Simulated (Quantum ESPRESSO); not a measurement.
# SiC (Moissanite): zone-centre phonons

Aim: the zone-centre modes of SiC (Moissanite).

Program: Quantum ESPRESSO 7.5. Level of theory: DFT LDA, scalar-relativistic, plane waves, PseudoDojo norm-conserving pseudopotentials. Results are calculated unless marked as measured.

This is a report of a sequence of runs, with most program output left out.

**1. The starting structure**

Symmetry: P6_3mc, No. 186, hexagonal system. The conventional cell has a = 3.076 Å, b = 3.076 Å, c = 5.048 Å, α = 90.00°, β = 90.00°, γ = 120.00°. Si has 4 C at 1.87 to 1.94 Å nearest. Nearest to C lie 4 Si at 1.87 to 1.94 Å. Farther neighbours are not listed.

**2. A first look**

A cheap run with smearing and empty bands tells whether the crystal has a gap, which decides between fixed occupations and smearing later on.

probe.in

```
&control
   calculation = 'scf'
   prefix = 'x'
   outdir = './tmp'
   pseudo_dir = './pseudo'
   tprnfor = .true.
   tstress = .true.
   verbosity = 'high'
/
&system
   ibrav = 0
   nat = 4
   ntyp = 2
   ecutwfc = 74.0
   occupations = 'smearing'
   smearing = 'gaussian'
   degauss = 0.01
/
&electrons
   conv_thr = 1.0d-07
   mixing_beta = 0.7
   electron_maxstep = 100
/
ATOMIC_SPECIES
 Si     28.0850  Si.upf
 C      12.0110  C.upf
CELL_PARAMETERS angstrom
     3.076000000    0.000000000    0.000000000
    -1.538000000    2.663894142    0.000000000
     0.000000000    0.000000000    5.048000000
ATOMIC_POSITIONS crystal
 Si     0.333333333   0.666666667   0.000000000
 Si     0.666666667   0.333333333   0.500000000
 C      0.333333333   0.666666667   0.385000000
 C      0.666666667   0.333333333   0.885000000
K_POINTS automatic
 6 6 4 0 0 0
```

On the command line:

```sh
OMP_NUM_THREADS=1 mpirun -n 4 pw.x -nk 4 -in probe.in > probe.out
```

Wall time 4.3 s (4 MPI ranks of Arm Neoverse V1, shared host); 17 s of CPU time.

Numbers from this step:

| Item | Value |
| --- | --- |
| volume per atom | 10.34 Å³ |
| pressure | -4.764 GPa |
| gap on the k-mesh | 2.222 eV |

A gap of 2.2 eV opens on this mesh, so the crystal is taken as an insulator; the start stands at -4.8 GPa.

**3. Relaxing the cell and atoms**

Frequencies change by per cents with a per cent of volume, so the structure is first brought to rest at this level of theory.

relax.in

```
&control
   calculation = 'vc-relax'
   prefix = 'x'
   outdir = './tmp'
   pseudo_dir = './pseudo'
   tprnfor = .true.
   tstress = .true.
   forc_conv_thr = 2.0d-05
   etot_conv_thr = 1.0d-07
   nstep = 40
/
&system
   ibrav = 0
   nat = 4
   ntyp = 2
   ecutwfc = 74.0
   occupations = 'fixed'
   nbnd = 10
/
&electrons
   conv_thr = 1.0d-11
   mixing_beta = 0.7
   electron_maxstep = 100
/
&ions
/
&cell
   press_conv_thr = 0.2
/
ATOMIC_SPECIES
 Si     28.0850  Si.upf
 C      12.0110  C.upf
CELL_PARAMETERS angstrom
     3.076000000    0.000000000    0.000000000
    -1.538000000    2.663894142    0.000000000
     0.000000000    0.000000000    5.048000000
ATOMIC_POSITIONS crystal
 Si     0.333333333   0.666666667   0.000000000
 Si     0.666666667   0.333333333   0.500000000
 C      0.333333333   0.666666667   0.385000000
 C      0.666666667   0.333333333   0.885000000
K_POINTS automatic
 9 9 6 0 0 0
```

On the command line:

```sh
OMP_NUM_THREADS=1 mpirun -n 4 pw.x -nk 4 -in relax.in > relax.out
```

Run time: 39 s. Hardware: 4 MPI ranks; 2.6 min of CPU time.

Relaxation path:

```
step  energy less that of the first step (eV)  largest force (eV/Å)  pressure (GPa)  volume (Å³)
   1                                   0.0000                0.7302           -4.77        41.36
   2                                  -0.0448                0.2203            0.40        40.36
   3                                  -0.0491                0.0400            0.29        40.38
   4                                  -0.0498                0.0005            0.03        40.43
   5                                  -0.0498                0.0002           -0.01        40.44
   6                                  -0.0498                0.0000            0.00        40.44
   7                                  -0.0480                0.0000           -0.06        40.44
```

```
conventional cell, symmetrised  before  after  change
                         a (Å)   3.076  3.053  -0.8 %
                         b (Å)   3.076  3.053  -0.8 %
                         c (Å)   5.048  5.010  -0.7 %
              volume (Å³/atom)   10.34  10.11  -2.2 %
```

The atoms that moved most (Å, as changes of fractional coordinates times the final cell):

```
atom     dx     dy      dz  length
 Si2  0.000  0.000   0.023   0.023
  C3  0.000  0.000  -0.023   0.023
  C4  0.000  0.000  -0.023   0.023
 Si1  0.000  0.000   0.023   0.023
```

The last row of the table of steps is pw.x's closing run on a basis chosen anew for the final cell, so its energy can jump.

This step gave:

| Property | Result |
| --- | --- |
| volume per atom | 10.11 Å³ |
| pressure | -0.05533 GPa |
| gap on the k-mesh | 2.137 eV |

The volume changes by -2.2 % from the cell with which this run began.

**4. Ground state**

Perturbation theory inherits every error of the wavefunctions, so the threshold is set near the limit of the arithmetic. With a gap, occupations are fixed, which also allows the response to an electric field.

scf.in

```
&control
   calculation = 'scf'
   prefix = 'x'
   outdir = './tmp'
   pseudo_dir = './pseudo'
   tprnfor = .true.
   tstress = .true.
/
&system
   ibrav = 0
   nat = 4
   ntyp = 2
   ecutwfc = 74.0
   occupations = 'fixed'
   nbnd = 10
/
&electrons
   conv_thr = 1.0d-12
   mixing_beta = 0.7
   electron_maxstep = 100
/
ATOMIC_SPECIES
 Si     28.0850  Si.upf
 C      12.0110  C.upf
CELL_PARAMETERS angstrom
     3.052762391    0.000000000    0.000000000
    -1.526381196    2.643769782    0.000000000
     0.000000000    0.000000000    5.010142087
ATOMIC_POSITIONS crystal
 Si     0.333333333   0.666666667   0.004596706
 Si     0.666666667   0.333333333   0.504596706
 C      0.333333333   0.666666667   0.380403294
 C      0.666666667   0.333333333   0.880403294
K_POINTS automatic
 9 9 6 0 0 0
```

On the command line:

```sh
OMP_NUM_THREADS=1 mpirun -n 4 pw.x -nk 4 -in scf.in > scf.out
```

It took 10 s on 4 MPI ranks.

The cell stands at -0.055 GPa, close enough for phonons.

**5. Linear response at Γ**

At q = 0 one unit cell holds all displacements; symmetry groups them into irreducible representations that are solved one by one. The response to a field gives ε∞ and the Born charges, which polar modes need.

ph.in

```
phonons
&inputph
   prefix = 'x'
   outdir = './tmp'
   fildyn = 'g.dyn'
   tr2_ph = 1.0d-18
   epsil = .true.
/
0.000000000000 0.000000000000 0.000000000000
```

On the command line:

```sh
OMP_NUM_THREADS=1 mpirun -n 4 ph.x -nk 4 -in ph.in > ph.out
```

It took 3.1 min on 4 MPI ranks; 11 min of CPU time.

This step gave:

| Property | Result |
| --- | --- |
| miss of the charge sum rule | 0.02372 e |
| largest acoustic frequency at the zone centre before the sum rule | -0.31 cm⁻¹ |
| highest optical zone-centre mode (no LO-TO term) | 844.1 cm⁻¹ |
| lowest optical zone-centre mode | 258.9 cm⁻¹ |
| mean high-frequency dielectric constant | 6.988 |
| largest Born charge in size (third of the trace) | 2.757 e |

Born charge (rows field, columns displacement), before the sum rule (e), principal values of the symmetric part by kind of site:

```
atom  atoms with these values    low  middle   high   mean
 Si1                        2   2.68    2.68   2.88   2.75
  C3                        2  -2.88   -2.69  -2.69  -2.76
```

In full for C3:

```
-2.69  0.00  0.00
 0.00 -2.69  0.00
 0.00  0.00 -2.88
```

High-frequency dielectric tensor:

```
6.89 0.00 0.00
0.00 6.89 0.00
0.00 0.00 7.19
```

The acoustic modes at Γ come out as far as 0.3 cm⁻¹ from zero, where they should vanish, a small numerical error; the Born charges miss their sum rule by 0.024 e, which is fair.

**6. Zone-centre analysis**

A rigid shift of the crystal must cost nothing, but grids and finite bases break this; the acoustic sum rule is imposed before the matrix is diagonalised again. With Born charges the intensities follow, and the static dielectric tensor.

dynmat.in

```
&input
   fildyn = 'g.dyn'
   asr = 'crystal'
   fileig = 'dynmat.eig'
   lperm = .true.
/
```

On the command line:

```sh
dynmat.x -in dynmat.in > dynmat.out
```

Wall time 0.48 s (1 thread).

Read from the output:

```
mean static dielectric constant : 10.49
```

Unit eigenvectors of the mass-weighted matrix after the sum rule; no LO-TO term. Modes at Γ, with each element's share of the kinetic energy:

```
mode  frequency (cm⁻¹)  symmetry  Si %  C %
   1               0.0  acoustic    70   30
   2               0.0  acoustic    70   30
   3               0.0  acoustic    70   30
   4             258.9        E2    74   26
   5             258.9        E2    74   26
   6             599.7        B1   100    0
   7             769.6        E2    26   74
   8             769.6        E2    26   74
   9             772.6        A1    30   70
  10             802.7        E1    30   70
  11             802.7        E1    30   70
  12             844.2        B1     0  100
```

Displacements in mode 4 (258.9 cm⁻¹), the largest set to 1:
```
Si1 -0.47  1.00  0.00
Si2  0.47 -1.00  0.00
C3   0.43 -0.91  0.00
C4  -0.43  0.91  0.00
```

Displacements in mode 6 (599.7 cm⁻¹), the largest set to 1:
```
Si1  0.00  0.00  1.00
Si2  0.00  0.00 -1.00
C3   0.00  0.00 -0.03
C4   0.00  0.00  0.03
```

Degenerate modes summed, no LO-TO term. Infrared lines, with heights relative to the strongest:

```
position (cm⁻¹)  lines merged  label  IR intensity, relative
            259             2     E2                     0.0
            600             1     B1                     0.0
            770             2     E2                     0.0
            773             1     A1                      58
            803             2     E1                     100
            844             1     B1                     0.0
```

Static dielectric tensor (ions relaxed, fixed cell):

```
10.13  0.00  0.00
 0.00 10.13  0.00
 0.00  0.00 11.22
```

The rule moves no optical mode by more than 0.1 cm⁻¹.

**7. The LO-TO splitting (1 0 0)**

A longitudinal polar mode sets up a macroscopic field that stiffens it; the term hangs on the direction from which q goes to zero.

dynmat.in

```
&input
   fildyn = 'g.dyn'
   asr = 'crystal'
   fileig = 'dynmat.eig'
   q(1) = 1.0
   q(2) = 0.0
   q(3) = 0.0
/
```

On the command line:

```sh
dynmat.x -in dynmat.in > dynmat.out
```

Elapsed: 0.5 s, on 1 thread.

Read from the output:

```
highest mode moved by the LO-TO term : 973.6 cm⁻¹
```

Zone-centre frequencies as printed; negative means imaginary. Modes:

```
mode  frequency (cm⁻¹)
   1                 0
   2                 0
   3                 0
   4             258.9
   5             258.9
   6             599.7
   7             769.6
   8             769.6
   9             772.6
  10             802.7
  11             844.1
  12             973.6
```

The field moves one mode, from 803 to 974 cm⁻¹; the others stay.

**8. The LO-TO splitting (0 0 1)**

dynmat.in

```
&input
   fildyn = 'g.dyn'
   asr = 'crystal'
   fileig = 'dynmat.eig'
   q(1) = 0.0
   q(2) = 0.0
   q(3) = 1.0
/
```

On the command line:

```sh
dynmat.x -in dynmat.in > dynmat.out
```

The job ended after 0.56 s (1 thread).

Numbers from this step:

```
highest mode moved by the LO-TO term : 965.1 cm⁻¹
```

Zone-centre frequencies as printed; negative means imaginary. Modes:

```
mode  frequency (cm⁻¹)
   1                 0
   2                 0
   3                 0
   4             258.9
   5             258.9
   6             599.7
   7             769.6
   8             769.6
   9             802.7
  10             802.7
  11             844.1
  12             965.1
```

The field moves one mode, from 773 to 965 cm⁻¹; the others stay.

**9. Modes along a direction of q (1 1 1)**

dynmat.in

```
&input
   fildyn = 'g.dyn'
   asr = 'crystal'
   fileig = 'dynmat.eig'
   q(1) = 1.0
   q(2) = 1.0
   q(3) = 1.0
/
```

On the command line:

```sh
dynmat.x -in dynmat.in > dynmat.out
```

Run time: 0.58 s. Hardware: 1 thread.

This step gave:

| Item | Value |
| --- | --- |
| highest mode moved by the LO-TO term | 971.0 cm⁻¹ |

Zone-centre frequencies as printed; negative means imaginary. Modes:

```
mode  frequency (cm⁻¹)
   1                 0
   2                 0
   3                 0
   4             258.9
   5             258.9
   6             599.7
   7             769.6
   8             769.6
   9             782.7
  10             802.7
  11             844.1
  12               971
```

The field moves 2 modes; the highest of them now lies at 971 cm⁻¹, where the highest that moved away lay at 803.

**10. Results**

```yaml
space_group_after_relaxation: P6_3mc
volume_per_atom: 10.1 Å³
gap_on_the_k_mesh: 2.14 eV
highest_optical_zone_centre_mode_no_lo_to_term: 844.1 cm⁻¹
lowest_optical_zone_centre_mode: 258.9 cm⁻¹
highest_mode_moved_by_the_lo_to_term: 973.6 cm⁻¹
mean_high_frequency_dielectric_constant: 6.99
largest_born_charge_in_size_third_of_the_trace: 2.76 e
mean_static_dielectric_constant: 10.5
imaginary_optical_modes_at_the_zone_centre_no_q_mesh_in_this_session: none
```

What this shows: At the LDA level the optical modes of SiC (Moissanite) at the zone centre (no LO-TO term) run from 259 to 844 cm⁻¹. Along the directions run, the highest mode that the macroscopic field moves lies at 974 cm⁻¹. Lattice motion raises the mean dielectric constant from 6.988 to 10.49. Of the 9 optical modes, 4 are Raman active alone, 2 are silent and 3 are both infrared and Raman active. Left out of this account: PBE with PseudoDojo NC, since it is gradient-corrected and no frozen-mode check or second program bears its response out. What is said of the levels holds for those shown. These are harmonic frequencies at zero temperature: anharmonic shifts and linewidths and thermal expansion are left out. The relaxation ran at 74 Ry, under the 82 Ry recommended for these files; the stress of so short a basis can leave the cell about one per cent too small.

[Host names and launcher messages were left out of these logs when they were recorded.]

[Logs are printed without paths, hosts, clocks, repeated set-up lines and the standing remarks that a program may print on its own settings, such as how far it seeks lower states.]

[Hosts, paths, dates, database ids (printed as entryN), source tags and the programs' standing remarks are cut or masked in the printed files.]
